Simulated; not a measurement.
**Preparing BiBrO (P4/nmm) as a host crystal**

Aim: the runs on the perfect crystal BiBrO (P4/nmm) that a defect calculation needs first.

Program: an electronic-structure code. Level of theory: plane-wave PAW DFT, PBEsol; single point of the host's primitive cell on a dense mesh, in the first sound run; inputs show where later runs differ. Results are calculated unless marked as measured.

## 1. The starting structure

It takes space group P4/nmm (No. 129, tetragonal). The conventional cell has a = 3.905 Å, b = 3.905 Å, c = 8.339 Å, α = 90.00°, β = 90.00°, γ = 90.00°. Bi has 4 O at 2.32 Å and 4 Br at 3.16 Å nearest. Nearest to Br lie 4 Bi at 3.16 Å. Nearest to O lie 4 Bi at 2.32 Å. Farther neighbours and most contacts between anions are not listed.

## 2. Primitive cell on a dense mesh

A dense mesh gives the host's converged energy, against which the supercell's sampling is tested.

dense/input.yaml reads:

```yaml
crystal:
  lattice:
    - [3.9050752115, 0.0, 0.0]
    - [0.0, 3.9050752115, 0.0]
    - [0.0, 0.0, 8.3389977327]
  atoms:
    - { symbol: Bi, position: [0.0, 0.5, 0.849602579] }
    - { symbol: Bi, position: [0.5, 0.0, 0.150397421] }
    - { symbol: Br, position: [0.5, 0.0, 0.6641212579] }
    - { symbol: Br, position: [0.0, 0.5, 0.3358787421] }
    - { symbol: O, position: [0.0, 0.0, 0.0] }
    - { symbol: O, position: [0.5, 0.5, 0.0] }
basis:
  ecutwfc: 340
  xc_grid: 2
hamiltonian:
  xc: pbesol
kpoints:
  mp_grid: { grid: [7, 7, 4] }
scf:
  occupations: { method: fermi_dirac, width: 0.01 }
  max_iter: 80
```

On the command line:

```sh
dft run input.yaml --threads 4 --pin off --max-ram 7536MiB --backend cpu --events-out ev --progress --plain --runs-dir out
```

Numbers of over 12 decimals in the logs are rounded to 6 here.

The program printed:

```text
Warning: basis.ecutwfc = 340 eV is below the records' recommended 420 eV, and the density's cutoff is lower with it unless basis.ecutrho_ratio is high enough to keep the records' density cutoff: compare with a run at a higher cutoff
Engine: dft, x86_64-unknown-linux-gnu
Pseudopotentials: kind: paw
Pseudopotential: Bi, paw, valence charge 15, recommended cutoff 420 eV (normal), Bi.paw
Pseudopotential: Br, paw, valence charge 7, recommended cutoff 420 eV (normal), Br.paw
Pseudopotential: O, paw, valence charge 6, recommended cutoff 420 eV (normal), O.paw
Functional definition: PBEsol
  exchange = pbesol_x
  correlation = pbesol_c
Crystal: 6 atoms, lattice volume = 127.166 Å³
Basis set: ecut = 340 eV, 1789 PW (Γ), exchange–correlation on 48×48×108 points (8 copies of the dense FFT grid, shifted against one another)
Bands: 34, of which v1, the nominal top of the filled ones, is band 28 counted from 1 (27 counted from 0)
Symmetry: 16 space group operations
Space group: P4/nmm (ITA 129), of the structure as read, at distance tolerance 5.0e-5 Å
k-points: 30 of 196
Non-local potential: Bi, projectors of the file, l = 0: 2, l = 1: 2, l = 2: 2, l = 3: 2
Non-local potential: Br, projectors of the file, l = 0: 2, l = 1: 2, l = 2: 2
Non-local potential: O, projectors of the file, l = 0: 2, l = 1: 2, l = 2: 1
PAW form: soft (Blöchl's): semilocal exchange-correlation on the pseudo side does not see the compensation charge
PAW frozen core: Bi, regenerated for the run's functional, and the local potential with it (the file was generated under x = pbe(κ = 0.804, μ = 0.219515), c = pbe(β = 0.066725))
PAW frozen core: Br, regenerated for the run's functional, and the local potential with it (the file was generated under x = pbe(κ = 0.804, μ = 0.219515), c = pbe(β = 0.066725))
PAW frozen core: O, regenerated for the run's functional, and the local potential with it (the file was generated under x = pbe(κ = 0.804, μ = 0.219515), c = pbe(β = 0.066725))
PAW one-centre angular grid: Bi, 590 points (default); XC on 64 Gauss nodes
PAW one-centre angular grid: Br, 110 points (default); XC on 64 Gauss nodes
PAW one-centre angular grid: O, 110 points (default); XC on 64 Gauss nodes
Initial density: superposition of atomic densities (neutral atoms: chi_scale 0, normalization atom), corrected by the library's trained network
Initial wavefunctions: pseudopotential atomic-orbital guess
Functional: x = pbesol(κ = 0.804, μ = 0.123457), c = pbesol(β = 0.046)
SCF iter   1: F=—  HF=-31080.344525 eV  |F-HF|=—  |Δ(HF+E_count)|=         —  Δρ=1.28e-2  dr2=1.58e-1  ethr=1.77e-3  ⟨swp⟩=7.1  Hψ=4766  notcnv=0
preconditioner: auto → Resta (q_TF=auto, 2.380 Å⁻¹)  ε∞=3.3  [insulator: Δε(μ)=2.046 eV  Ē_g=16.378 eV  σ=0.010 eV  W_gap=1.00  n_scr=30 (ndim 8)  ℏωp=24.6 eV  f_vac=0.023  D(μ)=0.00/eV (n_scr^D=0)  ε∞_Penn≈3.3]
SCF iter   2: F=—  HF=-31080.317238 eV  |F-HF|=—  |Δ(HF+E_count)|=   2.73e-2  Δρ=5.87e-3  dr2=6.33e-2  ethr=2.82e-4  ⟨swp⟩=2.0  Hψ=1929  notcnv=0  defer=51
SCF iter   3: F=—  HF=-31080.307852 eV  |F-HF|=—  |Δ(HF+E_count)|=   9.39e-3  Δρ=1.75e-3  dr2=2.31e-3  ethr=1.13e-4  ⟨swp⟩=2.3  Hψ=1467  notcnv=0  defer=21
automatic band count: iteration 3 solves 33 bands in place of 34: the levels show a gap, and the empty bands left out lie too high to hold charge; the band table lists the bands solved (type scf.n_extra_bands for more)
SCF iter   4: F=—  HF=-31080.308014 eV  |F-HF|=—  |Δ(HF+E_count)|=   1.61e-4  Δρ=5.23e-4  dr2=1.76e-4  ethr=4.12e-6  ⟨swp⟩=3.8  Hψ=2153  notcnv=0  defer=22
SCF iter   5: F=—  HF=-31080.308154 eV  |F-HF|=—  |Δ(HF+E_count)|=   1.40e-4  Δρ=1.32e-4  dr2=1.87e-5  ethr=3.15e-7  ⟨swp⟩=2.2  Hψ=1437  notcnv=0  defer=22
SCF iter   6: F=—  HF=-31080.308362 eV  |F-HF|=—  |Δ(HF+E_count)|=   2.08e-4  Δρ=2.25e-5  dr2=5.25e-7  ethr=3.34e-8  ⟨swp⟩=2.1  Hψ=1519  notcnv=0  defer=22
SCF iter   7: F=-31080.308363 eV  HF=-31080.308363 eV  |F-HF|=1.80e-8  |Δ(HF+E_count)|=   5.89e-7  Δρ=3.53e-6  dr2=1.44e-8  ethr=2.27e-10  ⟨swp⟩=3.1  Hψ=2431  notcnv=0
SCF 1 converged in 7 iterations: F = -31080.308363 eV  dr2 = 1.44e-8
  greatest PAW one-centre occupation: 0.991 electrons in one spin orbital (limit 2), on the Bi atom at site 1 (counted from 0), in its partial waves of l = 2
SCF converged after 7 iterations
Free energy (F): -31080.308363 eV
Harris-Foulkes:  -31080.308363 eV  (|F-HF|=1.80e-8)
Internal energy: -31080.308363 eV  (E = F + TS)
E sigma→0 (E₀):  -31080.308363 eV
Fermi energy:    8.150597 eV
--- Per-component energies (eV) ---
  E_band       = -249.918977
  E_kinetic    = 1221.011330
  E_local      = -5799.602571  (includes V_loc(G=0)·N_el)
  E_nonlocal   = 1368.012287
  E_hartree    = 2158.174117
  E_xc         = -972.155606
  E_vxc        = -686.295107  (∫ρ·V_xc dr)
  E_paw        = -25728.453307  (= ΣΔE_a)
  E_vpaw       = -669.399638  (= ΣTr[D̂ρ^β])
  E_aug_tail   = 0.005373  (compensation charges beyond the density's cutoff)
  E_ewald      = -3327.734608
  E_core_change = 0.434621  (= ΣΔE_core)
  E_smearing   = -0.000000  (= −TS)
  E_closure    = -0.000000  (closes the sum)
  Σ components = -31080.308363   (vs F -31080.308363, Δ=0.00e0)
```

Run time: 0.87 s. Hardware: 4 threads of Intel Xeon Platinum 8488C (Sapphire Rapids), shared host; peak memory 0.47 GiB; 2.9 s of CPU time.

## 3. Self-consistent run

This step: plane-wave PAW DFT, PBEsol; single point of the defect-free supercell, a test of its k-points.

System of this step: BiBrO (P4/nmm). The cell holds 48 atoms: 16 Bi, 16 Br and 16 O. Cell: a = 11.045 Å, b = 11.045 Å, c = 8.339 Å, α = 90.0°, β = 90.0°, γ = 90.0°.

pristine.sampling/input.yaml reads:

```yaml
crystal:
  lattice:
    - [7.8101504229, 7.8101504229, 0.0]
    - [-7.8101504229, 7.8101504229, 0.0]
    - [0.0, 0.0, 8.3389977327]
  atoms:
    - { symbol: Bi, position: [0.125, 0.125, 0.849602579] }
    - { symbol: Bi, position: [0.375, 0.375, 0.849602579] }
    - { symbol: Bi, position: [0.125, 0.375, 0.150397421] }
    - { symbol: Bi, position: [0.375, 0.125, 0.150397421] }
    - { symbol: Br, position: [0.125, 0.375, 0.6641212579] }
    - { symbol: Br, position: [0.375, 0.125, 0.6641212579] }
    - { symbol: Br, position: [0.125, 0.125, 0.3358787421] }
    - { symbol: Br, position: [0.375, 0.375, 0.3358787421] }
    - { symbol: O, position: [0.0, 0.0, 0.0] }
    - { symbol: O, position: [0.25, 0.25, 0.0] }
    - { symbol: O, position: [0.0, 0.25, 0.0] }
    - { symbol: O, position: [0.25, 0.0, 0.0] }
    - { symbol: Bi, position: [0.125, 0.625, 0.849602579] }
    - { symbol: Bi, position: [0.375, 0.875, 0.849602579] }
    - { symbol: Bi, position: [0.125, 0.875, 0.150397421] }
    - { symbol: Bi, position: [0.375, 0.625, 0.150397421] }
    - { symbol: Br, position: [0.125, 0.875, 0.6641212579] }
    - { symbol: Br, position: [0.375, 0.625, 0.6641212579] }
    - { symbol: Br, position: [0.125, 0.625, 0.3358787421] }
    - { symbol: Br, position: [0.375, 0.875, 0.3358787421] }
    - { symbol: O, position: [0.0, 0.5, 0.0] }
    - { symbol: O, position: [0.25, 0.75, 0.0] }
    - { symbol: O, position: [0.0, 0.75, 0.0] }
    - { symbol: O, position: [0.25, 0.5, 0.0] }
    - { symbol: Bi, position: [0.625, 0.125, 0.849602579] }
    - { symbol: Bi, position: [0.875, 0.375, 0.849602579] }
    - { symbol: Bi, position: [0.625, 0.375, 0.150397421] }
    - { symbol: Bi, position: [0.875, 0.125, 0.150397421] }
    - { symbol: Br, position: [0.625, 0.375, 0.6641212579] }
    - { symbol: Br, position: [0.875, 0.125, 0.6641212579] }
    - { symbol: Br, position: [0.625, 0.125, 0.3358787421] }
    - { symbol: Br, position: [0.875, 0.375, 0.3358787421] }
    - { symbol: O, position: [0.5, 0.0, 0.0] }
    - { symbol: O, position: [0.75, 0.25, 0.0] }
    - { symbol: O, position: [0.5, 0.25, 0.0] }
    - { symbol: O, position: [0.75, 0.0, 0.0] }
    - { symbol: Bi, position: [0.625, 0.625, 0.849602579] }
    - { symbol: Bi, position: [0.875, 0.875, 0.849602579] }
    - { symbol: Bi, position: [0.625, 0.875, 0.150397421] }
    - { symbol: Bi, position: [0.875, 0.625, 0.150397421] }
    - { symbol: Br, position: [0.625, 0.875, 0.6641212579] }
    - { symbol: Br, position: [0.875, 0.625, 0.6641212579] }
    - { symbol: Br, position: [0.625, 0.625, 0.3358787421] }
    - { symbol: Br, position: [0.875, 0.875, 0.3358787421] }
    - { symbol: O, position: [0.5, 0.5, 0.0] }
    - { symbol: O, position: [0.75, 0.75, 0.0] }
    - { symbol: O, position: [0.5, 0.75, 0.0] }
    - { symbol: O, position: [0.75, 0.5, 0.0] }
basis:
  ecutwfc: 340
  xc_grid: 2
hamiltonian:
  xc: pbesol
kpoints:
  mp_grid: { grid: [1, 1, 1] }
scf:
  occupations: { method: fermi_dirac, width: 0.01 }
  max_iter: 80
```

The program printed:

```text
[...]
Crystal: 48 atoms, lattice volume = 1017.332 Å³
Basis set: ecut = 340 eV, 14461 PW (Γ), exchange–correlation on 144×144×108 points (8 copies of the dense FFT grid, shifted against one another)
Bands: 272, of which v1, the nominal top of the filled ones, is band 224 counted from 1 (223 counted from 0)
Symmetry: 128 space group operations
[...]
k-points: 1
[...]
SCF iter   1: F=—  HF=-248640.957149 eV  |F-HF|=—  |Δ(HF+E_count)|=         —  Δρ=1.07e-2  dr2=7.42e-1  ethr=1.77e-3  ⟨swp⟩=7.0  Hψ=1222  notcnv=0
[...]
SCF iter   7: F=-248640.781127 eV  HF=-248640.781127 eV  |F-HF|=1.83e-7  |Δ(HF+E_count)|=   7.94e-7  Δρ=4.48e-6  dr2=1.69e-7  ethr=2.23e-10  ⟨swp⟩=3.0  Hψ=600  notcnv=0
SCF 1 converged in 7 iterations: F = -248640.781127 eV  dr2 = 1.69e-7
[...]
SCF converged after 7 iterations
Free energy (F): -248640.781127 eV
[...]
Internal energy: -248640.781127 eV  (E = F + TS)
E sigma→0 (E₀):  -248640.781127 eV
Fermi energy:    8.182136 eV
[...]
```

The job ended after 2.1 s (4 threads; peak memory 0.96 GiB).

Numbers from this step:

| Item | Value |
| --- | --- |
| energy over dense mesh | 0.03512 eV/atom |

## 4. Defect free supercell relaxed from its symmetric sites

This cell, the one that will hold the defects, is built from the relaxed host. Its coarser k-points can move the atoms a little, so it is relaxed from the symmetric sites, as the reference for the test of stability.

This step: plane-wave PAW DFT, PBEsol; relaxation of the defect-free supercell from its symmetric sites.

pristine.symmetric/input.yaml, as its differences from pristine.sampling/input.yaml of step 3:

```diff
@@ -64 +64,12 @@
   max_iter: 80
+output:
+  forces: true
+relax:
+  f_tol: 0.01
+  max_steps: 60
+  escape_saddle: false
+checkpoint:
+  write: "../pristine.symmetric.run"
+  compress: false
+  write_wavefunctions: false
+  write_every: 100000
```

The program printed:

```text
[... repeated set-up lines and file paths are left out, and long positions are rounded to six places ...]
[...]
Crystal: 48 atoms, lattice volume = 1017.332 Å³
Basis set: ecut = 340 eV, 14461 PW (Γ), exchange–correlation on 144×144×108 points (8 copies of the dense FFT grid, shifted against one another)
Bands: 272, of which v1, the nominal top of the filled ones, is band 224 counted from 1 (223 counted from 0)
Symmetry: 128 space group operations
[...]
k-points: 1
[...]
SCF iter   1: F=—  HF=-248640.957148 eV  |F-HF|=—  |Δ(HF+E_count)|=         —  Δρ=1.07e-2  dr2=7.42e-1  ethr=1.77e-3  ⟨swp⟩=7.0  Hψ=1222  notcnv=0
[...]
SCF iter   7: F=-248640.781127 eV  HF=-248640.781127 eV  |F-HF|=1.87e-7  |Δ(HF+E_count)|=   6.61e-7  Δρ=4.65e-6  dr2=1.81e-7  ethr=5.58e-10  ⟨swp⟩=5.0  Hψ=849  notcnv=0
SCF 1 converged in 7 iterations: F = -248640.781127 eV  dr2 = 1.81e-7
[...]
relax step   1: F+E_penalty+E_count = -248640.78112721 eV  Δ(F+E_penalty+E_count) = +0.000e0 eV  max|allowed force component| = 1.408e-1 eV/Å  Δτ_max = 0.0000 Å  (7 SCF iters, dr2 threshold 2.50e-6 eV, accepted)
[... the SCF cycles and remarks between the steps are left out from here to the last step ...]
relax step   2: F+E_penalty+E_count = -248640.78883831 eV  Δ(F+E_penalty+E_count) = -7.711e-3 eV  max|allowed force component| = 1.758e-1 eV/Å  Δτ_max = 0.0345 Å  (6 SCF iters, dr2 threshold 1.24e-6 eV, accepted)
relax step   3: F+E_penalty+E_count = -248640.80538979 eV  Δ(F+E_penalty+E_count) = -1.655e-2 eV  max|allowed force component| = 4.572e-3 eV/Å  Δτ_max = 0.0114 Å  (6 SCF iters, dr2 threshold 1.93e-6 eV, accepted)
iter 1 solved again at ethr=1.31e-10 eV; its pass at ethr=3.10e-3 eV (dr2=5.88e-7 eV) is discarded
[...]
SCF iter   3: F=-248640.805390 eV  HF=-248640.805390 eV  |F-HF|=1.99e-8  |Δ(HF+E_count)|=   1.46e-8  Δρ=1.66e-6  dr2=3.28e-8  ethr=2.23e-11  ⟨swp⟩=4.0  Hψ=737  notcnv=0
SCF 4 converged in 3 iterations: F = -248640.805390 eV  dr2 = 3.28e-8
relax step   4: F+E_penalty+E_count = -248640.80539016 eV  Δ(F+E_penalty+E_count) = -3.729e-7 eV  max|allowed force component| = 4.680e-3 eV/Å  Δτ_max = 0.0000 Å  (3 SCF iters, accepted)
SCF converged after 3 iterations
Free energy (F): -248640.805390 eV
[...]
Internal energy: -248640.805390 eV  (E = F + TS)
E sigma→0 (E₀):  -248640.805390 eV
Fermi energy:    8.170477 eV
[...]
--- Forces (eV/Å), atoms counted from 1 ---
  atom   1  Bi     0.00000000    -0.00000000    -0.00467965
  atom   2  Bi     0.00000000    -0.00000000    -0.00467965
  atom   3  Bi     0.00000000     0.00000000     0.00467965
  atom   4  Bi     0.00000000     0.00000000     0.00467965
  atom   5  Br    -0.00000000     0.00000000    -0.00033754
  atom   6  Br    -0.00000000    -0.00000000    -0.00033754
  atom   7  Br    -0.00000000    -0.00000000     0.00033754
  atom   8  Br    -0.00000000     0.00000000     0.00033754
  atom   9  O      0.00000000    -0.00000000     0.00000000
  atom  10  O      0.00000000    -0.00000000     0.00000000
  atom  11  O      0.00000000    -0.00000000     0.00000000
  atom  12  O      0.00000000    -0.00000000     0.00000000
  atom  13  Bi     0.00000000     0.00000000    -0.00467965
  atom  14  Bi     0.00000000    -0.00000000    -0.00467965
  atom  15  Bi     0.00000000     0.00000000     0.00467965
  atom  16  Bi     0.00000000     0.00000000     0.00467965
  atom  17  Br    -0.00000000    -0.00000000    -0.00033754
  atom  18  Br    -0.00000000    -0.00000000    -0.00033754
  atom  19  Br    -0.00000000    -0.00000000     0.00033754
  atom  20  Br    -0.00000000     0.00000000     0.00033754
  atom  21  O     -0.00000000    -0.00000000    -0.00000000
  atom  22  O      0.00000000    -0.00000000    -0.00000000
  atom  23  O      0.00000000    -0.00000000     0.00000000
  atom  24  O      0.00000000    -0.00000000    -0.00000000
  atom  25  Bi    -0.00000000     0.00000000    -0.00467965
  atom  26  Bi     0.00000000    -0.00000000    -0.00467965
  atom  27  Bi     0.00000000     0.00000000     0.00467965
  atom  28  Bi     0.00000000     0.00000000     0.00467965
  atom  29  Br    -0.00000000     0.00000000    -0.00033754
  atom  30  Br    -0.00000000     0.00000000    -0.00033754
  atom  31  Br    -0.00000000    -0.00000000     0.00033754
  atom  32  Br    -0.00000000    -0.00000000     0.00033754
  atom  33  O      0.00000000    -0.00000000    -0.00000000
  atom  34  O      0.00000000    -0.00000000    -0.00000000
  atom  35  O      0.00000000    -0.00000000     0.00000000
  atom  36  O      0.00000000    -0.00000000     0.00000000
  atom  37  Bi     0.00000000     0.00000000    -0.00467965
  atom  38  Bi     0.00000000     0.00000000    -0.00467965
  atom  39  Bi     0.00000000     0.00000000     0.00467965
  atom  40  Bi     0.00000000     0.00000000     0.00467965
  atom  41  Br    -0.00000000    -0.00000000    -0.00033754
  atom  42  Br    -0.00000000    -0.00000000    -0.00033754
  atom  43  Br    -0.00000000    -0.00000000     0.00033754
  atom  44  Br    -0.00000000     0.00000000     0.00033754
  atom  45  O     -0.00000000    -0.00000000    -0.00000000
  atom  46  O      0.00000000    -0.00000000    -0.00000000
  atom  47  O      0.00000000    -0.00000000    -0.00000000
  atom  48  O      0.00000000    -0.00000000    -0.00000000
  max |Σ_I F_I| component: 1.57e-18 eV/Å
--- Relaxed structure (4 steps of the walk, 4 accepted, 0 SCFs on fresh bases) ---
  F+E_penalty+E_count = -248640.80539016 eV   max|allowed force component| = 4.680e-3 eV/Å
  atoms:
    - { symbol: Bi, position: [0.125, 0.125, 0.850139] }
    - { symbol: Bi, position: [0.375000, 0.375000, 0.850139] }
    - { symbol: Bi, position: [0.125, 0.375, 0.149861] }
    - { symbol: Bi, position: [0.375, 0.125, 0.149861] }
    - { symbol: Br, position: [0.125, 0.375, 0.661350] }
    - { symbol: Br, position: [0.375, 0.125, 0.661350] }
    - { symbol: Br, position: [0.125, 0.125, 0.338650] }
    - { symbol: Br, position: [0.375000, 0.375000, 0.338650] }
    - { symbol: O, position: [0, 0, 0] }
    - { symbol: O, position: [0.25, 0.25, 0] }
    - { symbol: O, position: [0.0, 0.25, 0] }
    - { symbol: O, position: [0.25, 0.0, 0] }
    - { symbol: Bi, position: [0.125, 0.625, 0.850139] }
    - { symbol: Bi, position: [0.375, 0.875, 0.850139] }
    - { symbol: Bi, position: [0.125000, 0.875, 0.149861] }
    - { symbol: Bi, position: [0.375, 0.625, 0.149861] }
    - { symbol: Br, position: [0.125000, 0.875, 0.661350] }
    - { symbol: Br, position: [0.375, 0.625, 0.661350] }
    - { symbol: Br, position: [0.125, 0.625, 0.338650] }
    - { symbol: Br, position: [0.375, 0.875, 0.338650] }
    - { symbol: O, position: [0.0, 0.5, 0] }
    - { symbol: O, position: [0.25, 0.75, 0] }
    - { symbol: O, position: [0.0, 0.750000, 0] }
    - { symbol: O, position: [0.250000, 0.500000, 0] }
    - { symbol: Bi, position: [0.625, 0.125, 0.850139] }
    - { symbol: Bi, position: [0.875, 0.375, 0.850139] }
    - { symbol: Bi, position: [0.625, 0.375, 0.149861] }
    - { symbol: Bi, position: [0.875, 0.125000, 0.149861] }
    - { symbol: Br, position: [0.625, 0.375, 0.661350] }
    - { symbol: Br, position: [0.875, 0.125000, 0.661350] }
    - { symbol: Br, position: [0.625, 0.125, 0.338650] }
    - { symbol: Br, position: [0.875, 0.375, 0.338650] }
    - { symbol: O, position: [0.5, 0.0, 0] }
    - { symbol: O, position: [0.75, 0.25, 0] }
    - { symbol: O, position: [0.500000, 0.250000, 0] }
    - { symbol: O, position: [0.750000, 0.0, 0] }
    - { symbol: Bi, position: [0.625, 0.625, 0.850139] }
    - { symbol: Bi, position: [0.875, 0.875, 0.850139] }
    - { symbol: Bi, position: [0.625000, 0.875000, 0.149861] }
    - { symbol: Bi, position: [0.875000, 0.625000, 0.149861] }
    - { symbol: Br, position: [0.625000, 0.875000, 0.661350] }
    - { symbol: Br, position: [0.875000, 0.625000, 0.661350] }
    - { symbol: Br, position: [0.625, 0.625, 0.338650] }
    - { symbol: Br, position: [0.875, 0.875, 0.338650] }
    - { symbol: O, position: [0.5, 0.5, 0] }
    - { symbol: O, position: [0.750000, 0.750000, 0] }
    - { symbol: O, position: [0.5, 0.75, 0] }
    - { symbol: O, position: [0.75, 0.5, 0] }
```

It took 7.7 s on 4 threads; peak memory 0.99 GiB; 27 s of CPU time.

Step by step:

```
step  energy less that of the first step (eV)  largest force component (eV/Å)
   1                                   0.0000                          0.1408
   2                                  -0.0077                          0.1758
   3                                  -0.0243                          0.0046
   4                                  -0.0243                          0.0047
```

The run keeps the 128 symmetry operations that it works with, so distortions that break them were not tested.

The atoms that moved most (Å):

```csv
atom,dx,dy,dz,length
Br18,0.000,0.000,-0.023,0.023
Br41,0.000,0.000,-0.023,0.023
Br5,0.000,0.000,-0.023,0.023
Br6,0.000,0.000,-0.023,0.023
Br29,0.000,0.000,-0.023,0.023
Br17,0.000,0.000,-0.023,0.023
Br30,0.000,0.000,-0.023,0.023
Br42,0.000,0.000,-0.023,0.023
```

The relaxation ends 0.5 meV an atom lower, with a largest force component of 0.0047 eV/Å.

(Part 1 of 2 ends here.)

[Logs are printed without paths, hosts, clocks, repeated set-up lines and the standing remarks that a program may print on its own settings, such as how far it seeks lower states.]

[Hosts, paths, dates, database ids (printed as entryN), source tags and the programs' standing remarks are cut or masked in the printed files.]

[Runs of the host that timed out are not shown.]

[For some hosts the program warned that the k-mesh of the response run may be too coarse for force constants and the static dielectric constant; such warnings are not always shown.]

[The program warned that the k-mesh of a response run behind this text may be too coarse: force constants, and the static dielectric constant and all else formed from them, are not shown converged.]
